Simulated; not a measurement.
## ThSiO4 (I4_1/amd): the host for defect calculations

Before any defect goes in: ThSiO4 (I4_1/amd) at rest, and how it screens a charge.

Calculated with an electronic-structure code; plane-wave PAW DFT, r2SCAN; relaxation of the host's cell and atoms, in the first sound run; inputs show where later runs differ.

## Step 1: The structure

The structure is tetragonal, space group I4_1/amd (No. 141). Conventional cell: a = 7.142 Å, b = 7.142 Å, c = 6.336 Å, α = 90.00°, β = 90.00°, γ = 90.00°. Nearest to Th lie 8 O at 2.37 to 2.47 Å. Nearest to Si lie 4 O at 1.64 Å. Nearest to O lie 1 Si at 1.64 Å and 2 Th at 2.37 to 2.47 Å. Farther neighbours and most contacts between anions are not listed.

## Step 2: Host cell relaxation

Cell and atoms are relaxed together, until forces and stress fall under their thresholds.

cell/input.yaml

```yaml
crystal:
  lattice:
    - [-3.5711228, 3.5711228, 3.167927]
    - [3.5711228, -3.5711228, 3.167927]
    - [3.5711228, 3.5711228, -3.167927]
  atoms:
    - { symbol: Th, position: [0.5, 0.5, 0.0] }
    - { symbol: Th, position: [0.25, 0.75, 0.5] }
    - { symbol: Si, position: [0.0, 0.0, 0.0] }
    - { symbol: Si, position: [0.75, 0.25, 0.5] }
    - { symbol: O, position: [0.16514533, 0.34161518, 0.17646986] }
    - { symbol: O, position: [0.73867547, 0.41514532, 0.32353014] }
    - { symbol: O, position: [0.09161518, 0.41514533, 0.67646986] }
    - { symbol: O, position: [0.16514533, 0.98867547, 0.82353014] }
    - { symbol: O, position: [0.65838482, 0.83485468, 0.82353014] }
    - { symbol: O, position: [0.58485468, 0.26132453, 0.67646986] }
    - { symbol: O, position: [0.58485467, 0.90838482, 0.32353014] }
    - { symbol: O, position: [0.01132453, 0.83485468, 0.17646986] }
basis:
  ecutwfc: 500
  xc_grid: 2
hamiltonian:
  xc: r2scan
kpoints:
  mp_grid: { grid: [6, 6, 6] }
scf:
  occupations: { method: fixed }
  max_iter: 100
relax:
  f_tol: 0.005
  max_steps: 60
  cell: {}
output:
  forces: true
  stress: true
checkpoint:
  write: "../cell.run"
  compress: false
  write_wavefunctions: false
  write_every: 100000
```

Started as:

```bash
> dft run input.yaml --threads 4 --pin off --max-ram 7536MiB --backend cpu --events-out ev --progress --plain --runs-dir out
```

Numbers of over 12 decimals in the logs are rounded to 6 here.

The log of the run:

```text
[... repeated set-up lines and file paths are left out, and long positions are rounded to six places ...]
Engine: dft, aarch64-unknown-linux-gnu
Pseudopotentials: kind: paw
Pseudopotential: Th, paw, valence charge 12, recommended cutoff 500 eV (meta_gga), Th.paw
Pseudopotential: Si, paw, valence charge 4, recommended cutoff 500 eV (meta_gga), Si.paw
Pseudopotential: O, paw, valence charge 6, recommended cutoff 500 eV (meta_gga), O.paw
Functional definition: r2SCAN
  parameter k0 = 0.174
  parameter k1 = 0.065
  parameter a1 = 4.9479
  exchange = r2scan_x(k0 = k0, k1 = k1, a1 = a1)
  correlation = r2scan_c
Crystal: 12 atoms, lattice volume = 161.601 Å³
Basis set: ecut = 500 eV, 4119 PW (Γ), exchange–correlation on 90×90×90 points (8 copies of the dense FFT grid, shifted against one another)
Bands: 52, of which v1, the nominal top of the filled ones, is band 40 counted from 1 (39 counted from 0)
Symmetry: 16 space group operations
Space group: I41/amd (ITA 141), of the structure as read, at distance tolerance 5.4e-5 Å
k-points: 30 of 216
Non-local potential: Th, projectors of the file, l = 0: 3, l = 1: 2, l = 2: 2, l = 3: 3
Non-local potential: Si, projectors of the file, l = 0: 2, l = 1: 2, l = 2: 2
Non-local potential: O, projectors of the file, l = 0: 2, l = 1: 2, l = 2: 1
PAW form: soft (Blöchl's): semilocal exchange-correlation on the pseudo side does not see the compensation charge
PAW frozen core: Th, regenerated for the run's functional (the file was generated under x = pbe(κ = 0.804, μ = 0.219515), c = pbe(β = 0.066725))
PAW frozen core: Si, regenerated for the run's functional (the file was generated under x = pbe(κ = 0.804, μ = 0.219515), c = pbe(β = 0.066725))
PAW frozen core: O, regenerated for the run's functional (the file was generated under x = pbe(κ = 0.804, μ = 0.219515), c = pbe(β = 0.066725))
PAW one-centre angular grid: Th, 974 points (default); XC on 160 Gauss nodes
PAW one-centre angular grid: Si, 302 points (default); XC on 160 Gauss nodes
PAW one-centre angular grid: O, 302 points (default); XC on 160 Gauss nodes
Initial density: superposition of atomic densities (neutral atoms: chi_scale 0, normalization atom), corrected by the library's trained network
Initial wavefunctions: pseudopotential atomic-orbital guess
Functional: x = r2scan, c = r2scan; τ floored in thin density (d = 2e-4 eV/Å³)
SCF iter   1: F=—  HF=-32338.304310 eV  |F-HF|=—  |Δ(HF+E_count)|=         —  Δρ=1.08e-2  dr2=2.41e-1  dr2_τ=8.26e-1  ethr=1.77e-3  ⟨swp⟩=5.5  Hψ=5613  notcnv=0  defer=265
preconditioner: auto → Resta (q_TF=auto, 2.427 Å⁻¹)  ε∞=4.1  [insulator: Δε(μ)=5.871 eV  Ē_g=14.383 eV  n_scr=42 (ndim 8)  ℏωp=25.5 eV  f_vac=0.032  ε∞_Penn≈4.1]
SCF iter   2: F=—  HF=-32338.631249 eV  |F-HF|=—  |Δ(HF+E_count)|=   3.27e-1  Δρ=5.49e-3  dr2=3.06e-2  dr2_τ=6.49e-3  ethr=3.02e-4  ⟨swp⟩=3.0  Hψ=3278  notcnv=0  defer=250
SCF iter   3: F=—  HF=-32338.629550 eV  |F-HF|=—  |Δ(HF+E_count)|=   1.70e-3  Δρ=2.08e-3  dr2=5.00e-3  dr2_τ=4.38e-4  ethr=3.83e-5  ⟨swp⟩=3.7  Hψ=2623  notcnv=0  defer=208
automatic band count: iteration 3 solves 49 bands in place of 52: the levels show a gap, and the empty bands left out lie too high to hold charge; the band table lists the bands solved (type scf.n_extra_bands for more)
SCF iter   4: F=—  HF=-32338.629447 eV  |F-HF|=—  |Δ(HF+E_count)|=   1.03e-4  Δρ=3.30e-4  dr2=1.47e-4  dr2_τ=1.65e-5  ethr=6.25e-6  ⟨swp⟩=3.0  Hψ=2405  notcnv=0  defer=210
SCF iter   5: F=—  HF=-32338.629484 eV  |F-HF|=—  |Δ(HF+E_count)|=   3.67e-5  Δρ=8.22e-5  dr2=1.41e-5  dr2_τ=5.98e-7  ethr=1.84e-7  ⟨swp⟩=2.0  Hψ=2629  notcnv=0  defer=210
SCF iter   6: F=—  HF=-32338.629432 eV  |F-HF|=—  |Δ(HF+E_count)|=   5.20e-5  Δρ=2.88e-5  dr2=1.50e-6  dr2_τ=6.54e-8  ethr=1.76e-8  ⟨swp⟩=2.0  Hψ=2600  notcnv=0  defer=181
SCF iter   7: F=-32338.629432 eV  HF=-32338.629432 eV  |F-HF|=1.21e-8  |Δ(HF+E_count)|=   3.70e-8  Δρ=4.24e-6  dr2=3.48e-8  dr2_τ=1.89e-9  ethr=1.25e-10  ⟨swp⟩=3.0  Hψ=5977  notcnv=0
SCF 1 converged in 7 iterations: F = -32338.629432 eV  dr2 = 3.48e-8
  greatest PAW one-centre occupation: 0.974 electrons in one spin orbital (limit 2), on the Th atom at site 1 (counted from 0), in its partial waves of l = 0
relax step   1: F+E_penalty+E_count = -32338.62943161 eV  Δ(F+E_penalty+E_count) = +0.000e0 eV  max|allowed force component| = 4.242e-2 eV/Å  Δτ_max = 0.0000 Å  P = +0.043 GPa  Ω = 161.601 Å³  (7 SCF iters, dr2 threshold 1.00e-7 eV, accepted)
[... the SCF cycles and remarks between the steps are left out from here to the last step ...]
relax step   2: F+E_penalty+E_count = -32338.62959518 eV  Δ(F+E_penalty+E_count) = -1.636e-4 eV  max|allowed force component| = 5.921e-3 eV/Å  Δτ_max = 0.0022 Å  P = -0.337 GPa  Ω = 162.101 Å³  energy of the carried Pulay correction = -2.515e-4 eV  (5 SCF iters, dr2 threshold 2.06e-7 eV, accepted)
relax step   3: F+E_penalty+E_count = -32338.63004243 eV  Δ(F+E_penalty+E_count) = -4.472e-4 eV  max|allowed force component| = 8.831e-3 eV/Å  Δτ_max = 0.0007 Å  P = -0.027 GPa  Ω = 161.815 Å³  energy of the carried Pulay correction = -1.077e-4 eV  (5 SCF iters, dr2 threshold 3.44e-7 eV, accepted)
relax step   4: F+E_penalty+E_count = -32338.63006804 eV  Δ(F+E_penalty+E_count) = -2.562e-5 eV  max|allowed force component| = 5.128e-4 eV/Å  Δτ_max = 0.0003 Å  P = -0.000 GPa  Ω = 161.798 Å³  energy of the carried Pulay correction = -9.883e-5 eV  (5 SCF iters, dr2 threshold 4.87e-9 eV, accepted)
Initial wavefunctions: pseudopotential atomic-orbital guess (no wavefunctions were taken with the density)
iter 1 solved again at ethr=2.74e-7 eV; its pass at ethr=3.10e-3 eV (dr2=2.19e-4 eV) is discarded
SCF iter   1: F=—  HF=-32338.630232 eV  |F-HF|=—  |Δ(HF+E_count)|=         —  Δρ=2.14e-5  dr2=2.53e-8  dr2_τ=3.34e-8  ethr=2.74e-7  ⟨swp⟩=3.1  Hψ=9863  notcnv=0  defer=297
eigensolver tolerance schedule: the retry pair's looser diagonalisation over-reported the residual by 8675.74 of it (diagonalisation noise at 3.30 of the residual, at the tolerance the schedule requests for it); [...]
SCF iter   2: F=—  HF=-32338.630186 eV  |F-HF|=—  |Δ(HF+E_count)|=   4.63e-5  Δρ=1.09e-5  dr2=7.50e-9  dr2_τ=8.71e-8  ethr=3.16e-11  ⟨swp⟩=4.1  Hψ=4013  notcnv=0  defer=283
SCF iter   3: F=—  HF=-32338.630186 eV  |F-HF|=—  |Δ(HF+E_count)|=   4.60e-7  Δρ=4.25e-6  dr2=1.06e-9  dr2_τ=1.32e-8  ethr=9.37e-12  ⟨swp⟩=2.0  Hψ=2090  notcnv=0  defer=283
SCF iter   4: F=—  HF=-32338.630186 eV  |F-HF|=—  |Δ(HF+E_count)|=   6.89e-8  Δρ=1.79e-6  dr2=2.86e-10  dr2_τ=2.27e-9  ethr=1.33e-12  ⟨swp⟩=2.0  Hψ=2507  notcnv=0  defer=283
SCF iter   5: F=-32338.630186 eV  HF=-32338.630186 eV  |F-HF|=6.04e-10  |Δ(HF+E_count)|=   1.37e-8  Δρ=3.70e-7  dr2=1.40e-11  dr2_τ=9.64e-11  ethr=1.00e-12  ⟨swp⟩=4.8  Hψ=5334  notcnv=0
SCF 5 converged in 5 iterations: F = -32338.630186 eV  dr2 = 1.40e-11
relax step   5: F+E_penalty+E_count = -32338.63018617 eV  Δ(F+E_penalty+E_count) = -1.181e-4 eV  max|allowed force component| = 5.166e-4 eV/Å  Δτ_max = 0.0000 Å  P = -0.001 GPa  Ω = 161.798 Å³  stress off target by 5.95e-3 GPa  SCF on the basis re-selected at this cell (its energy is not comparable with the rows above)  (5 SCF iters)
basis re-selected at this cell: Δ(F+E_penalty+E_count) = -1.181e-4 eV, ΔP = -0.001 GPa vs the last step (what re-selecting the basis moved, of the pressure what is left beyond the Pulay correction that the steps carried, after the strain that the cell walked [...]
SCF converged after 5 iterations
Free energy (F): -32338.630186 eV
Harris-Foulkes:  -32338.630186 eV  (|F-HF|=6.04e-10)
Internal energy: -32338.630186 eV  (E = F + TS)
E sigma→0 (E₀):  -32338.630186 eV
Fermi energy:    7.260770 eV
--- Per-component energies (eV) ---
  E_band       = -153.991605
  E_kinetic    = 1973.383949
  E_local      = -3901.519336  (includes V_loc(G=0)·N_el)
  E_nonlocal   = 734.602209
  E_hartree    = 1350.071340
  E_xc         = -1447.102422
  E_vxc        = -1352.729393  (∫ρ·V_xc dr)
  E_paw        = -26470.340756  (= ΣΔE_a)
  E_vpaw       = -388.150461  (= ΣTr[D̂ρ^β])
  E_aug_tail   = 0.008875  (compensation charges beyond the density's cutoff)
  E_vtau       = 80.269872  (kinetic-family band-sum trace: ∫τ·v_τ [+ j·A + Jᵃ·Aᵃ] dr)
  E_ewald      = -4577.621250
  E_core_change = -0.112795  (= ΣΔE_core)
  E_smearing   = -0.000000  (= −TS)
  E_closure    = 0.000000  (closes the sum)
  Σ components = -32338.630186   (vs F -32338.630186, Δ=0.00e0)
--- Forces (eV/Å), atoms counted from 1 ---
  atom   1  Th     0.00000000     0.00000000     0.00000000
  atom   2  Th     0.00000000    -0.00000000     0.00000000
  atom   3  Si     0.00000000    -0.00000000     0.00000000
  atom   4  Si     0.00000000     0.00000000     0.00000000
  atom   5  O      0.00027026    -0.00000000    -0.00051665
  atom   6  O      0.00000000    -0.00027026    -0.00051665
  atom   7  O      0.00000000     0.00027026    -0.00051665
  atom   8  O     -0.00027026     0.00000000    -0.00051665
  atom   9  O      0.00000000    -0.00027026     0.00051665
  atom  10  O      0.00027026    -0.00000000     0.00051665
  atom  11  O     -0.00027026     0.00000000     0.00051665
  atom  12  O      0.00000000     0.00027026     0.00051665
  max |Σ_I F_I| component: 3.25e-18 eV/Å
--- Stress (GPa, compression-positive) ---
        0.001876       0.000000       0.000000
        0.000000       0.001876       0.000000
        0.000000       0.000000      -0.005953
  P = ⅓ Tr σ = -0.0007 GPa (-0.007 kbar)
--- Relaxed structure (4 steps of the walk, 4 accepted, 1 SCFs on fresh bases) ---
  F+E_penalty+E_count = -32338.63018617 eV   max|allowed force component| = 5.166e-4 eV/Å   (the final SCF, on the basis selected at the relaxed cell)
  cell:  # Å, volume = 161.7976 Å³
    - [-3.575540, 3.575540, 3.163943]
    - [3.575540, -3.575540, 3.163943]
    - [3.575540, 3.575540, -3.163943]
  atoms:
    - { symbol: Th, position: [0.5, 0.500000, 0] }
    - { symbol: Th, position: [0.250000, 0.75, 0.5] }
    - { symbol: Si, position: [2.651610458837609e-17, -1.5043118830131717e-17, 0] }
    - { symbol: Si, position: [0.750000, 0.250000, 0.500000] }
    - { symbol: O, position: [0.165169, 0.341386, 0.176217] }
    - { symbol: O, position: [0.738952, 0.415169, 0.323783] }
    - { symbol: O, position: [0.091386, 0.415169, 0.676217] }
    - { symbol: O, position: [0.165169, 0.988952, 0.823783] }
    - { symbol: O, position: [0.658614, 0.834831, 0.823783] }
    - { symbol: O, position: [0.584831, 0.261048, 0.676217] }
    - { symbol: O, position: [0.584831, 0.908614, 0.323783] }
    - { symbol: O, position: [0.011048, 0.834831, 0.176217] }
```

Elapsed: 33 s, on 4 threads of Arm Neoverse V1, shared host; peak memory 0.82 GiB; 2.2 min of CPU time.

Relaxation path:

| step | energy less that of the first step (eV) | largest force component (eV/Å) | pressure (GPa) | volume (Å³) |
| --- | --- | --- | --- | --- |
| 1 | 0.0000 | 0.0424 | 0.04 | 161.60 |
| 2 | -0.0002 | 0.0059 | -0.34 | 162.10 |
| 3 | -0.0006 | 0.0088 | -0.03 | 161.82 |
| 4 | -0.0006 | 0.0005 | 0.00 | 161.80 |
| 5* | -0.0008 | 0.0005 | 0.00 | 161.80 |

Relaxation steps marked * repeat the geometry before them on a plane-wave basis chosen anew for their cell, so energy and pressure can jump there.

Forces are held to the 16 operations that the run works with; a distortion that breaks them can't arise in this run.

| conventional cell, symmetrised | before | after | change |
| --- | --- | --- | --- |
| a (Å) | 7.142 | 7.151 | +0.1 % |
| b (Å) | 7.142 | 7.151 | +0.1 % |
| c (Å) | 6.336 | 6.328 | -0.1 % |
| volume (Å³/atom) | 13.47 | 13.48 | +0.1 % |

Numbers from this step:

```
pressure : -7.34e-4 GPa
```

## Step 3: Dielectric tensors of the host

The response to a uniform electric field gives the electronic dielectric tensor.

This step: plane-wave PAW DFPT, PBEsol; dielectric tensors, Born charges and zone-centre modes of the host.

eps/input.yaml

```yaml
crystal:
  lattice:
    - [-3.5755403976, 3.5755403976, 3.163942618]
    - [3.5755403976, -3.5755403976, 3.163942618]
    - [3.5755403976, 3.5755403976, -3.163942618]
  atoms:
    - { symbol: Th, position: [0.5, 0.5, 0.0] }
    - { symbol: Th, position: [0.25, 0.75, 0.5] }
    - { symbol: Si, position: [0.0, 0.0, 0.0] }
    - { symbol: Si, position: [0.75, 0.25, 0.5] }
    - { symbol: O, position: [0.1651693441, 0.3413863603, 0.1762170162] }
    - { symbol: O, position: [0.7389523279, 0.4151693441, 0.3237829838] }
    - { symbol: O, position: [0.0913863603, 0.4151693441, 0.6762170162] }
    - { symbol: O, position: [0.1651693441, 0.9889523279, 0.8237829838] }
    - { symbol: O, position: [0.6586136397, 0.8348306559, 0.8237829838] }
    - { symbol: O, position: [0.5848306559, 0.2610476721, 0.6762170162] }
    - { symbol: O, position: [0.5848306559, 0.9086136397, 0.3237829838] }
    - { symbol: O, position: [0.0110476721, 0.8348306559, 0.1762170162] }
basis:
  ecutwfc: 420
hamiltonian:
  xc: pbesol
kpoints:
  mp_grid: { grid: [5, 5, 5] }
scf:
  occupations: { method: fixed }
  max_iter: 100
phonons:
  method: dfpt
  dielectric: true
  rigid_motions: translations
```

The log of the run:

```text
[...]
Crystal: 12 atoms, lattice volume = 161.798 Å³
Basis set: ecut = 420 eV, 3127 PW (Γ), exchange–correlation on 80×80×80 points (8 copies of the dense FFT grid, shifted against one another)
Bands: 52, of which v1, the nominal top of the filled ones, is band 40 counted from 1 (39 counted from 0)
Symmetry: 16 space group operations
k-points: 63 of 125 (irreducible under 1 space group operation, time reversal used)
[...]
SCF iter   1: F=—  HF=-31862.541479 eV  |F-HF|=—  |Δ(HF+E_count)|=         —  Δρ=1.43e-2  dr2=2.84e-1  ethr=1.77e-3  ⟨swp⟩=5.0  Hψ=11640  notcnv=0  defer=573
[...]
SCF iter   9: F=-31862.476176 eV  HF=-31862.476176 eV  |F-HF|=2.18e-11  |Δ(HF+E_count)|=  4.18e-10  Δρ=8.76e-8  dr2=1.18e-11  ethr=1.00e-12  ⟨swp⟩=16.3  Hψ=23230  notcnv=0
SCF 1 converged in 9 iterations: F = -31862.476176 eV  dr2 = 1.18e-11
[...]
NSCF: frozen V_eff on 9 k-points
DFPT response loops at Γ: preconditioner auto → none (the input reference at scf.mixing.eps_inf says where Resta's filter doesn't serve); β = 0.50; Broyden in place of MSR1
SCF converged after 9 iterations
Free energy (F): -31862.476176 eV
[...]
Internal energy: -31862.476176 eV  (E = F + TS)
E sigma→0 (E₀):  -31862.476176 eV
Fermi energy:    7.490755 eV
[...]
--- Band table (eV; the first three rows and the last of 63) ---
[...]
[... further k-points left out ...]
--- Phonons (Γ-DFPT): 7 representative perturbations + reference, on 63 of 125 k-points (Σ response iterations 28) ---
  k mesh reduced under 1 symmetry operation, with k and −k counted as one. Each operation leaves every solved perturbation unchanged. A smaller set is not considered because the run solves the response to a homogeneous field
  ASR residual: 6.198e-5 → 0.000e0 eV/Å²; symmetrization residual: 1.594e-5 eV/Å²
  ASR residual per site (eV/Å²): 6.20e-5 6.20e-5 2.66e-5 2.66e-5 2.30e-5 2.30e-5 2.30e-5 2.30e-5 2.30e-5 2.30e-5 2.30e-5 2.30e-5
  Γ frequencies (cm⁻¹): 0.00 0.00 0.00 117.33 117.78 124.35 124.35 182.01 182.01 185.96 185.96 200.98 250.64 259.60 263.33 263.33 289.12 290.04 290.04 346.90 408.32 418.50 418.50 483.23 483.23 515.91 532.93 555.98 827.04 827.04 852.64 852.64 865.67 874.49 [...]
  ε∞ (high-frequency dielectric tensor):
        3.696000     0.000000     0.000000
        0.000000     3.696000    -0.000000
        0.000000    -0.000000     3.931719
  ε⁰ (static dielectric tensor: ions relaxed, cell fixed):
       14.531987    -0.000000     0.000000
       -0.000000    14.531987    -0.000000
        0.000000    -0.000000    12.470507
  ε⁰ − ε∞ (ionic part):
       10.835987    -0.000000     0.000000
       -0.000000    10.835987    -0.000000
        0.000000    -0.000000     8.538788
  softest optical mode at Γ: 117.33 cm⁻¹; the repairs (sum rule, projections) moved no ω² at Γ by more than (3.21 cm⁻¹)²
  Born effective charges Z* (e; rows j = field, columns β = displacement):
    site 0:
         5.53552   -0.00000   -0.00000
         0.00000    5.53552   -0.00000
        -0.00000   -0.00000    5.34864
    site 1:
         5.53552    0.00000    0.00000
        -0.00000    5.53552   -0.00000
        -0.00000    0.00000    5.34864
    site 2:
         3.14469    0.00000    0.00000
        -0.00000    3.14469   -0.00000
        -0.00000    0.00000    4.33199
    site 3:
         3.14469    0.00000   -0.00000
         0.00000    3.14469   -0.00000
        -0.00000    0.00000    4.33199
    site 4:
        -3.27828    0.00000   -0.29242
        -0.00000   -1.06183   -0.00000
        -0.29380    0.00000   -2.42016
    site 5:
        -1.06183    0.00000    0.00000
         0.00000   -3.27828    0.29242
        -0.00000    0.29380   -2.42016
    site 6:
        -1.06183    0.00000   -0.00000
        -0.00000   -3.27828   -0.29242
        -0.00000   -0.29380   -2.42016
    site 7:
        -3.27828    0.00000    0.29242
        -0.00000   -1.06183   -0.00000
         0.29380   -0.00000   -2.42016
    site 8:
        -1.06183   -0.00000   -0.00000
         0.00000   -3.27828   -0.29242
        -0.00000   -0.29380   -2.42016
    site 9:
        -3.27828    0.00000    0.29242
        -0.00000   -1.06183   -0.00000
         0.29380    0.00000   -2.42016
    site 10:
        -3.27828    0.00000   -0.29242
[...]
site 11:
[...]
Z* charge neutrality: 2.497e-6 e pre-enforcement
  k-mesh period / interband length: 31.6 Å / 1.27 Å = 24.91 at k = (0.0000, 0.0000, 0.0000), direct gap 4.950 eV — 14 or more, which is no proof of convergence
  optical modes at Γ without the LO–TO term, one row a degenerate level:
      ω (cm⁻¹)  modes    IR ((D/Å)²/amu)
[...]
optical modes at Γ + LO–TO along q̂ = [1.0000, 0.0000, 0.0000]:
      ω (cm⁻¹)  modes    IR ((D/Å)²/amu)
[...]
optical modes at Γ + LO–TO along q̂ = [0.0000, 1.0000, 0.0000]:
      ω (cm⁻¹)  modes    IR ((D/Å)²/amu)
[...]
optical modes at Γ + LO–TO along q̂ = [0.0000, 0.0000, 1.0000]:
      ω (cm⁻¹)  modes    IR ((D/Å)²/amu)
[...]
408.32      1             0.0000
        418.50      2             8.4052
        483.23      2             0.0000
        515.91      1             0.0000
        555.98      1             0.0000
        566.51      1            10.9144
        827.04      2           119.1379
        852.64      2             0.0000
        865.67      1             0.0000
        874.49      1             0.0000
        916.86      1             0.0000
       1028.46      1            80.3109
```

Run time: 4 min. Hardware: 4 threads; peak memory 2.5 GiB.

In the SCF lines HF is the Harris–Foulkes energy and dr2 the Hartree energy of the density residual, in eV; the loop may stop once dr2 is under the threshold and the program's other checks hold. Hψ counts applications of the Hamiltonian.

Electronic dielectric tensor:

```
3.70 0.00 0.00
0.00 3.70 0.00
0.00 0.00 3.93
```

Static dielectric tensor:

```
14.53  0.00  0.00
 0.00 14.53  0.00
 0.00  0.00 12.47
```

The principal values of the electronic dielectric tensor are 3.70, 3.70 and 3.93. The principal values of the static dielectric tensor are 12.47, 14.53 and 14.53.

(Part 1 of 3 ends here.)

[Logs are printed without paths, hosts, clocks, repeated set-up lines and the standing remarks that a program may print on its own settings, such as how far it seeks lower states.]

[Hosts, paths, dates, database ids (printed as entryN), source tags and the programs' standing remarks are cut or masked in the printed files.]

[Runs of the host that timed out are not shown.]

[For some hosts the program warned that the k-mesh of the response run may be too coarse for force constants and the static dielectric constant; such warnings are not always shown.]
